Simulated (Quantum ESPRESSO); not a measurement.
## TaC (Fm-3m): phonons by level of theory

Wanted: the same phonon run on TaC (Fm-3m) at several levels.

Method: DFT LDA, scalar-relativistic, plane waves, PseudoDojo norm-conserving pseudopotentials, in Quantum ESPRESSO 7.5.

The database entry behind the starting cell differs from later determinations by our own check (0.1 to 0.3 % short, probably kX units), so it need not match the best structure at ambient conditions.

**1. The structure**

The structure is cubic, space group Fm-3m (No. 225). The conventional cell has a = 4.446 Å, b = 4.446 Å, c = 4.446 Å, α = 90.00°, β = 90.00°, γ = 90.00°. Nearest to Ta lie 6 C at 2.22 Å. Nearest to C lie 6 Ta at 2.22 Å. Farther neighbours are not listed.

**2. A first look**

Before anything dear is run, a loose run with smearing shows whether this is a metal and how far the cell is from rest.

probe.in

```
&CONTROL
  calculation = 'scf'
  prefix      = 'x'
  outdir      = './tmp'
  pseudo_dir  = './pseudo'
  tprnfor     = .true.
  tstress     = .true.
  verbosity   = 'high'
/
&SYSTEM
  ibrav       = 2
  celldm(1)   = 8.40172235
  nat         = 2
  ntyp        = 2
  ecutwfc     = 82.0
  occupations = 'smearing'
  smearing    = 'gaussian'
  degauss     = 0.01
/
&ELECTRONS
  conv_thr         = 1.0d-07
  mixing_beta      = 0.7
  electron_maxstep = 100
/
ATOMIC_SPECIES
 Ta    180.9479  Ta.upf
 C      12.0110  C.upf
ATOMIC_POSITIONS crystal
 Ta     0.000000000   0.000000000   0.000000000
 C      0.500000000   0.500000000   0.500000000
K_POINTS automatic
 8 8 8 0 0 0
```

The run is started by

```console
OMP_NUM_THREADS=1 mpirun -n 4 pw.x -nk 4 -in probe.in > probe.out
```

Log:

```text
[banners, grids, parts of the stress and lines that vanish by symmetry left out]
Program PWSCF v.7.5
     bravais-lattice index     =            2
     lattice parameter (alat)  =       8.4017  a.u.
[...]
kinetic-energy cutoff     =      82.0000  Ry
     charge density cutoff     =     328.0000  Ry
     scf convergence threshold =      1.0E-07
[...]
Exchange-correlation= SLA  PW   NOGX NOGC
                           (   1   4   0   0   0   0   0)
[...]
48 Sym. Ops., with inversion, found
[...]
(     0          1          0      )
                  (     0          0          1      )
[...]
(  0.0000000  1.0000000  0.0000000 )
                  (  0.0000000  0.0000000  1.0000000 )
[...]
(     1          0         -1      )
                  (     0          0         -1      )
[...]
(  0.0000000 -1.0000000  0.0000000 )
[...]
(     0          1         -1      )
                  (     0          1          0      )
[...]
( -1.0000000  0.0000000  0.0000000 )
                  (  0.0000000  1.0000000  0.0000000 )
[...]
number of k points=    29  Gaussian smearing, width (Ry)=  0.0100
[...]
End of self-consistent calculation
[...]
the Fermi energy is    19.8100 ev
!    total energy              =    -142.49703842 Ry
[...]
convergence has been achieved in   9 iterations
[...]
atom    1 type  1   force =     0.00000000   -0.00000000    0.00000000
     atom    2 type  2   force =     0.00000000    0.00000000    0.00000000
[...]
Total force =     0.000000     Total SCF correction =     0.000000
[...]
total   stress  (Ry/bohr**3)                   (kbar)     P=      -92.08
[...]
XML data file, charge density, pseudopotentials, collected wavefunctions

   JOB DONE.
```

The job ended after 3.4 s (4 MPI ranks of Arm Neoverse V2, shared host).

This step gave:

* volume per atom: 10.99 Å³
* pressure: -9.208 GPa
* gap on the k-mesh: 0 eV

No gap opens on this mesh, so smearing is kept; the start stands at -9.2 GPa.

**3. Relaxation**

The relaxation runs at a cutoff a fifth above that of the response, since stress converges more slowly with the basis than frequencies do. Forces and stress are brought to rest with tight thresholds.

relax.in

```
&CONTROL
  calculation   = 'vc-relax'
  prefix        = 'x'
  outdir        = './tmp'
  pseudo_dir    = './pseudo'
  tprnfor       = .true.
  tstress       = .true.
  forc_conv_thr = 2.0d-05
  etot_conv_thr = 1.0d-07
  nstep         = 40
/
&SYSTEM
  ibrav       = 2
  celldm(1)   = 8.40172235
  nat         = 2
  ntyp        = 2
  ecutwfc     = 98
  occupations = 'smearing'
  smearing    = 'mv'
  degauss     = 0.02
/
&ELECTRONS
  conv_thr         = 1.0d-11
  mixing_beta      = 0.7
  electron_maxstep = 100
/
&IONS
/
&CELL
  press_conv_thr = 0.2
/
ATOMIC_SPECIES
 Ta    180.9479  Ta.upf
 C      12.0110  C.upf
ATOMIC_POSITIONS crystal
 Ta     0.000000000   0.000000000   0.000000000
 C      0.500000000   0.500000000   0.500000000
K_POINTS automatic
 16 16 16 0 0 0
```

The run is started by

```console
OMP_NUM_THREADS=1 mpirun -n 4 pw.x -nk 4 -in relax.in > relax.out
```

Log:

```text
[banners, grids, parts of the stress and lines that vanish by symmetry left out]
[banner, memory and clock lines left out]
Program PWSCF v.7.5

[...]
kinetic-energy cutoff     =      98.0000  Ry
     charge density cutoff     =     392.0000  Ry
     scf convergence threshold =      1.0E-11
[...]
energy convergence thresh.=      1.0E-07
     force convergence thresh. =      2.0E-05
     press convergence thresh. =      2.0E-01
     Exchange-correlation= SLA  PW   NOGX NOGC
                           (   1   4   0   0   0   0   0)
[...]
48 Sym. Ops., with inversion, found
[...]
number of k points=   145  Marzari-Vanderbilt smearing, width (Ry)=  0.0200
[...]
End of self-consistent calculation
[...]
the Fermi energy is    19.6189 ev
!    total energy              =    -142.49723643 Ry
[...]
convergence has been achieved in  14 iterations
[...]
atom    1 type  1   force =     0.00000000    0.00000000    0.00000000
     atom    2 type  2   force =     0.00000000    0.00000000    0.00000000
     Total force =     0.000000     Total SCF correction =     0.000000
[...]
total   stress  (Ry/bohr**3)                   (kbar)     P=      -91.76
[...]
number of bfgs steps    =   0
[...]
CELL_PARAMETERS (alat=  8.40172235)
[...]
ATOMIC_POSITIONS (crystal)
Ta               0.0000000000        0.0000000000        0.0000000000
C                0.5000000000        0.5000000000        0.5000000000
[...]
New effective cutoffs (rho, wfc):  403.42  101.12
[...]
End of self-consistent calculation
[...]
the Fermi energy is    20.6479 ev
!    total energy              =    -142.49776858 Ry
[...]
convergence has been achieved in   8 iterations
[...]
atom    1 type  1   force =    -0.00000000    0.00000000   -0.00000000
     atom    2 type  2   force =     0.00000000   -0.00000000   -0.00000000
     Total force =     0.000000     Total SCF correction =     0.000000
[...]
total   stress  (Ry/bohr**3)                   (kbar)     P=       75.65
[...]
number of bfgs steps    =   1
[...]
CELL_PARAMETERS (alat=  8.40172235)
[...]
ATOMIC_POSITIONS (crystal)
Ta              -0.0000000000       -0.0000000000        0.0000000000
C                0.5000000000        0.5000000000        0.5000000000
[...]
New effective cutoffs (rho, wfc):  397.80   99.72
[...]
End of self-consistent calculation
[...]
the Fermi energy is    20.1844 ev
!    total energy              =    -142.49849537 Ry
[...]
convergence has been achieved in  10 iterations
[...]
atom    1 type  1   force =     0.00000000    0.00000000   -0.00000000
     atom    2 type  2   force =    -0.00000000   -0.00000000   -0.00000000
     Total force =     0.000000     Total SCF correction =     0.000000
[...]
total   stress  (Ry/bohr**3)                   (kbar)     P=       -3.11
[...]
number of bfgs steps    =   2
[...]
CELL_PARAMETERS (alat=  8.40172235)
[...]
ATOMIC_POSITIONS (crystal)
[...]
New effective cutoffs (rho, wfc):  398.02   99.77
[...]
End of self-consistent calculation
[...]
the Fermi energy is    20.2028 ev
!    total energy              =    -142.49849670 Ry
[...]
convergence has been achieved in   7 iterations
[...]
atom    1 type  1   force =    -0.00000000   -0.00000000   -0.00000000
     atom    2 type  2   force =     0.00000000    0.00000000   -0.00000000
     Total force =     0.000000     Total SCF correction =     0.000000
[...]
total   stress  (Ry/bohr**3)                   (kbar)     P=       -0.10
[...]
number of bfgs steps    =   3
[...]
small trust_radius: resetting bfgs history
[...]
CELL_PARAMETERS (alat=  8.40172235)
[...]
ATOMIC_POSITIONS (crystal)
[...]
New effective cutoffs (rho, wfc):  398.03   99.78
[...]
End of self-consistent calculation
[...]
the Fermi energy is    20.2039 ev
!    total energy              =    -142.49849670 Ry
[...]
convergence has been achieved in   4 iterations
[...]
atom    1 type  1   force =    -0.00000000   -0.00000000   -0.00000000
     atom    2 type  2   force =    -0.00000000   -0.00000000   -0.00000000
     Total force =     0.000000     Total SCF correction =     0.000000
[...]
total   stress  (Ry/bohr**3)                   (kbar)     P=        0.08
[...]
bfgs converged in   5 scf cycles and   4 bfgs steps
[...]
End of BFGS Geometry Optimization
     Final enthalpy           =    -142.4984966978 Ry
     File ./tmp/x.bfgs deleted, as requested
[...]
CELL_PARAMETERS (alat=  8.40172235)
[...]
ATOMIC_POSITIONS (crystal)
Ta               0.0000000000       -0.0000000000        0.0000000000
C                0.5000000000        0.5000000000        0.5000000000
[...]
Final scf calculation at the relaxed structure.
[...]
kinetic-energy cutoff     =      98.0000  Ry
     charge density cutoff     =     392.0000  Ry
     scf convergence threshold =      1.0E-13
[...]
press convergence thresh. =      2.0E-01
     Exchange-correlation= SLA  PW   NOGX NOGC
                           (   1   4   0   0   0   0   0)
[...]
48 Sym. Ops., with inversion, found
[...]
number of k points=   145  Marzari-Vanderbilt smearing, width (Ry)=  0.0200
[...]
c_bands:  1 eigenvalues not converged
     c_bands:  1 eigenvalues not converged
     c_bands:  1 eigenvalues not converged
     c_bands:  1 eigenvalues not converged
[...]
End of self-consistent calculation
[...]
the Fermi energy is    20.2039 ev
!    total energy              =    -142.49849336 Ry
[...]
convergence has been achieved in  15 iterations
[...]
atom    1 type  1   force =     0.00000000    0.00000000    0.00000000
     atom    2 type  2   force =    -0.00000000   -0.00000000   -0.00000000
     Total force =     0.000000     Total SCF correction =     0.000000
[...]
total   stress  (Ry/bohr**3)                   (kbar)     P=        0.08
[...]
XML data file, charge density, pseudopotentials, collected wavefunctions
```

Run time: 1.7 min. Hardware: 4 MPI ranks.

Relaxation path:

```tsv
step	energy less that of the first step (eV)	largest force (eV/Å)	pressure (GPa)	volume (Å³)
1	0.0000	0.0000	-9.18	21.97
2	-0.0072	0.0000	7.57	20.96
3	-0.0171	0.0000	-0.31	21.40
4	-0.0171	0.0000	-0.01	21.39
5	-0.0171	0.0000	0.01	21.39
6	-0.0171	0.0000	0.01	21.39
```

```tsv
conventional cell, symmetrised	before	after	change
a (Å)	4.446	4.406	-0.9 %
b (Å)	4.446	4.406	-0.9 %
c (Å)	4.446	4.406	-0.9 %
volume (Å³/atom)	10.99	10.69	-2.7 %
```

The relaxed structure:

```cif
data_structure
_symmetry_space_group_name_H-M 'P 1'
_symmetry_Int_Tables_number 1
_cell_length_a 3.1156
_cell_length_b 3.1156
_cell_length_c 3.1156
_cell_angle_alpha 60.000
_cell_angle_beta 60.000
_cell_angle_gamma 60.000
_cell_volume 21.39
loop_
_atom_site_label
_atom_site_type_symbol
_atom_site_fract_x
_atom_site_fract_y
_atom_site_fract_z
_atom_site_occupancy
Ta1 Ta 0.00000 0.00000 0.00000 1
C2 C 0.50000 0.50000 0.50000 1
```

The last row of the table of steps is pw.x's closing run on a basis chosen anew for the final cell, so its energy can jump.

Numbers from this step:

```
volume per atom : 10.69 Å³
pressure        : 0.008 GPa
```

The volume changes by -2.7 % from the cell with which this run began.

**4. Ground state**

Perturbation theory inherits every error of the wavefunctions, so the threshold is set near the limit of the arithmetic. Smearing stays on, as the first look found no gap above 0.3 eV.

scf.in

```
&CONTROL
  calculation = 'scf'
  prefix      = 'x'
  outdir      = './tmp'
  pseudo_dir  = './pseudo'
  tprnfor     = .true.
  tstress     = .true.
/
&SYSTEM
  ibrav       = 2
  celldm(1)   = 8.32642015
  nat         = 2
  ntyp        = 2
  ecutwfc     = 82.0
  occupations = 'smearing'
  smearing    = 'mv'
  degauss     = 0.02
/
&ELECTRONS
  conv_thr         = 1.0d-12
  mixing_beta      = 0.7
  electron_maxstep = 100
/
ATOMIC_SPECIES
 Ta    180.9479  Ta.upf
 C      12.0110  C.upf
ATOMIC_POSITIONS crystal
 Ta     0.000000000   0.000000000   0.000000000
 C      0.500000000   0.500000000   0.500000000
K_POINTS automatic
 16 16 16 0 0 0
```

The run is started by

```console
OMP_NUM_THREADS=1 mpirun -n 4 pw.x -nk 4 -in scf.in > scf.out
```

Log:

```text
[banners, grids, parts of the stress and lines that vanish by symmetry left out]
[banner, memory and clock lines left out]
Program PWSCF v.7.5

[...]
kinetic-energy cutoff     =      82.0000  Ry
     charge density cutoff     =     328.0000  Ry
     scf convergence threshold =      1.0E-12
[...]
Exchange-correlation= SLA  PW   NOGX NOGC
                           (   1   4   0   0   0   0   0)
[...]
48 Sym. Ops., with inversion, found
[...]
number of k points=   145  Marzari-Vanderbilt smearing, width (Ry)=  0.0200
[...]
End of self-consistent calculation
[...]
the Fermi energy is    20.2039 ev
!    total energy              =    -142.49842461 Ry
[...]
convergence has been achieved in  16 iterations
[...]
atom    1 type  1   force =     0.00000000   -0.00000000    0.00000000
     atom    2 type  2   force =     0.00000000    0.00000000    0.00000000
     Total force =     0.000000     Total SCF correction =     0.000000
[...]
total   stress  (Ry/bohr**3)                   (kbar)     P=       -0.52
[...]
XML data file, charge density, pseudopotentials, collected wavefunctions
```

Elapsed: 20 s, on 4 MPI ranks; 81 s of CPU time.

This step gave:

```
pressure : -0.05200 GPa
```

The cell stands at -0.052 GPa, close enough for phonons.

**5. Linear response at Γ**

At q = 0 one unit cell holds all displacements; symmetry groups them into irreducible representations that are solved one by one. With smeared occupations no response to a homogeneous field can be asked.

ph.in

```
phonons
&INPUTPH
  prefix       = 'x'
  outdir       = './tmp'
  fildyn       = 'g.dyn'
  tr2_ph       = 1.0d-18
  alpha_mix(1) = 0.4
  nmix_ph      = 8
/
0.000000000000 0.000000000000 0.000000000000
```

The run is started by

```console
OMP_NUM_THREADS=1 mpirun -n 4 ph.x -nk 4 -in ph.in > ph.out
```

Log:

```text
[banners, grids, parts of the stress and lines that vanish by symmetry left out]
[banner, memory and clock lines left out]
Program PHONON v.7.5

     ./tmp/x.save/

     IMPORTANT: XC functional enforced from input :
     Exchange-correlation= PW
                           (   1   4   0   0   0   0   0)
     Any further DFT definition will be discarded
     Please, verify this is what you really want

     G-vector sticks info

     Reading collected, re-writing distributed wavefunctions in ./tmp/

     Number and degeneracy of irreps per q-point
       N         xq(1)         xq(2)         xq(3)   N irreps
       1   0.000000000   0.000000000   0.000000000       2
        3   3

     Calculation of q =    0.0000000   0.0000000   0.0000000

Possibly too few bands at point    1   0.00000   0.00000   0.00000

     phonons

     bravais-lattice index     =            2
     lattice parameter (alat)  =       8.3264  a.u.
     unit-cell volume          =     144.3162 (a.u.)^3
     number of atoms/cell      =            2
     number of atomic types    =            2
     kinetic-energy cut-off    =      82.0000  Ry
     charge density cut-off    =     328.0000  Ry
     convergence threshold     =      1.0E-18
     beta                      =       0.4000
     number of iterations used =            8
     Exchange-correlation= PW
                           (   1   4   0   0   0   0   0)

     celldm(1)=    8.32642  celldm(2)=    0.00000  celldm(3)=    0.00000
     celldm(4)=    0.00000  celldm(5)=    0.00000  celldm(6)=    0.00000

     crystal axes: (cart. coord. in units of alat)
               a(1) = ( -0.5000  0.0000  0.5000 )
               a(2) = (  0.0000  0.5000  0.5000 )
               a(3) = ( -0.5000  0.5000  0.0000 )

     reciprocal axes: (cart. coord. in units 2 pi/alat)
               b(1) = ( -1.0000 -1.0000  1.0000 )
               b(2) = (  1.0000  1.0000  1.0000 )
               b(3) = ( -1.0000  1.0000 -1.0000 )

     Atoms inside the unit cell:

     Cartesian axes

     site n.  atom      mass           positions (alat units)
        1  Ta    180.9479   tau(    1) = (    0.00000    0.00000    0.00000  )
        2  C      12.0110   tau(    2) = (   -0.50000    0.50000    0.50000  )

     Computing dynamical matrix for
                    q = (   0.0000000   0.0000000   0.0000000 )

     49 Sym.Ops. (with q -> -q+G )

     G cutoff =  576.0110  (  14361 G-vectors)     FFT grid: ( 36, 36, 36)

     number of k points=   145  Marzari-Vanderbilt smearing, width (Ry)=  0.0200

     PseudoPot. # 1 for Ta read from file:
     ./pseudo/Ta.upf
     Pseudo is Norm-conserving + core correction, Zval = 13.0
     Using radial grid of 1432 points,  8 beta functions with:
                l(1) =   0
                l(2) =   0
                l(3) =   1
                l(4) =   1
                l(5) =   2
                l(6) =   2
                l(7) =   3
                l(8) =   3

     PseudoPot. # 2 for C  read from file:
     ./pseudo/C.upf
     Pseudo is Norm-conserving + core correction, Zval =  4.0
     Using radial grid of 1234 points,  4 beta functions with:
                l(1) =   0
                l(2) =   0
                l(3) =   1
                l(4) =   1

     Mode symmetry, O_h (m-3m)  point group:

     Atomic displacements:
     There are    2 irreducible representations

     Representation     1      3 modes -  To be done

     Representation     2      3 modes -  To be done

     Alpha used in Ewald sum =   2.8000

     Representation #   1 modes #   1   2   3

     Self-consistent Calculation
      iter #   1   av.it.:   6.2
      thresh= 1.000E-02 alpha_mix =  0.400 |ddv_scf|^2 =  2.306E-07
      iter #   2   av.it.:  11.5
      thresh= 4.802E-05 alpha_mix =  0.400 |ddv_scf|^2 =  2.654E-08
      iter #   3   av.it.:  11.9
      thresh= 1.629E-05 alpha_mix =  0.400 |ddv_scf|^2 =  4.163E-10
      iter #   4   av.it.:  12.2
      thresh= 2.040E-06 alpha_mix =  0.400 |ddv_scf|^2 =  1.682E-11
      iter #   5   av.it.:  12.4
      thresh= 4.101E-07 alpha_mix =  0.400 |ddv_scf|^2 =  1.994E-13
      iter #   6   av.it.:  12.0
      thresh= 4.466E-08 alpha_mix =  0.400 |ddv_scf|^2 =  2.716E-14
      iter #   7   av.it.:  12.5
      thresh= 1.648E-08 alpha_mix =  0.400 |ddv_scf|^2 =  3.697E-17
      iter #   8   av.it.:  12.0
      thresh= 6.080E-10 alpha_mix =  0.400 |ddv_scf|^2 =  4.771E-18
      iter #   9   av.it.:  12.4
      thresh= 2.184E-10 alpha_mix =  0.400 |ddv_scf|^2 =  2.601E-20

     End of self-consistent calculation

     Convergence has been achieved

     Representation #   2 modes #   4   5   6

     Self-consistent Calculation
      iter #   1   av.it.:   7.7
      thresh= 1.000E-02 alpha_mix =  0.400 |ddv_scf|^2 =  2.091E-06
      iter #   2   av.it.:  11.5
      thresh= 1.446E-04 alpha_mix =  0.400 |ddv_scf|^2 =  1.926E-07
      iter #   3   av.it.:  11.8
      thresh= 4.388E-05 alpha_mix =  0.400 |ddv_scf|^2 =  2.358E-09
      iter #   4   av.it.:  12.5
      thresh= 4.856E-06 alpha_mix =  0.400 |ddv_scf|^2 =  2.754E-11
      iter #   5   av.it.:  12.4
      thresh= 5.248E-07 alpha_mix =  0.400 |ddv_scf|^2 =  1.402E-12
      iter #   6   av.it.:  12.4
      thresh= 1.184E-07 alpha_mix =  0.400 |ddv_scf|^2 =  1.177E-13
      iter #   7   av.it.:  12.4
      thresh= 3.431E-08 alpha_mix =  0.400 |ddv_scf|^2 =  1.146E-16
      iter #   8   av.it.:  11.6
      thresh= 1.071E-09 alpha_mix =  0.400 |ddv_scf|^2 =  3.071E-17
      iter #   9   av.it.:  12.3
      thresh= 5.542E-10 alpha_mix =  0.400 |ddv_scf|^2 =  7.946E-20

     End of self-consistent calculation

     Convergence has been achieved

     Number of q in the star =    1
     List of q in the star:
          1   0.000000000   0.000000000   0.000000000

     Diagonalizing the dynamical matrix

     q = (    0.000000000   0.000000000   0.000000000 )

 **************************************************************************
     freq (    1) =       0.015923 [THz] =       0.531142 [cm-1]
     freq (    2) =       0.015923 [THz] =       0.531142 [cm-1]
     freq (    3) =       0.015923 [THz] =       0.531142 [cm-1]
     freq (    4) =      17.259019 [THz] =     575.698904 [cm-1]
     freq (    5) =      17.259019 [THz] =     575.698904 [cm-1]
     freq (    6) =      17.259019 [THz] =     575.698904 [cm-1]
 **************************************************************************

     Mode symmetry, O_h (m-3m)  point group:

     freq (   1-   3) =          0.5  [cm-1]   --> T_1u G_15  G_4- I
     freq (   4-   6) =        575.7  [cm-1]   --> T_1u G_15  G_4- I
```

It took 3.2 min on 4 MPI ranks; 13 min of CPU time.

Read from the output:

| Property | Result |
| --- | --- |
| largest acoustic frequency at the zone centre before the sum rule | 0.53 cm⁻¹ |
| highest optical zone-centre mode (no LO-TO term) | 575.7 cm⁻¹ |
| lowest optical zone-centre mode | 575.7 cm⁻¹ |

The acoustic modes at Γ come out as far as 0.5 cm⁻¹ from zero, where they should vanish, a small numerical error.

(Part 1 of 4 ends here.)

[Host names and launcher messages were left out of these logs when they were recorded.]

[Logs are printed without paths, hosts, clocks, repeated set-up lines and the standing remarks that a program may print on its own settings, such as how far it seeks lower states.]

[Hosts, paths, dates, database ids (printed as entryN), source tags and the programs' standing remarks are cut or masked in the printed files.]
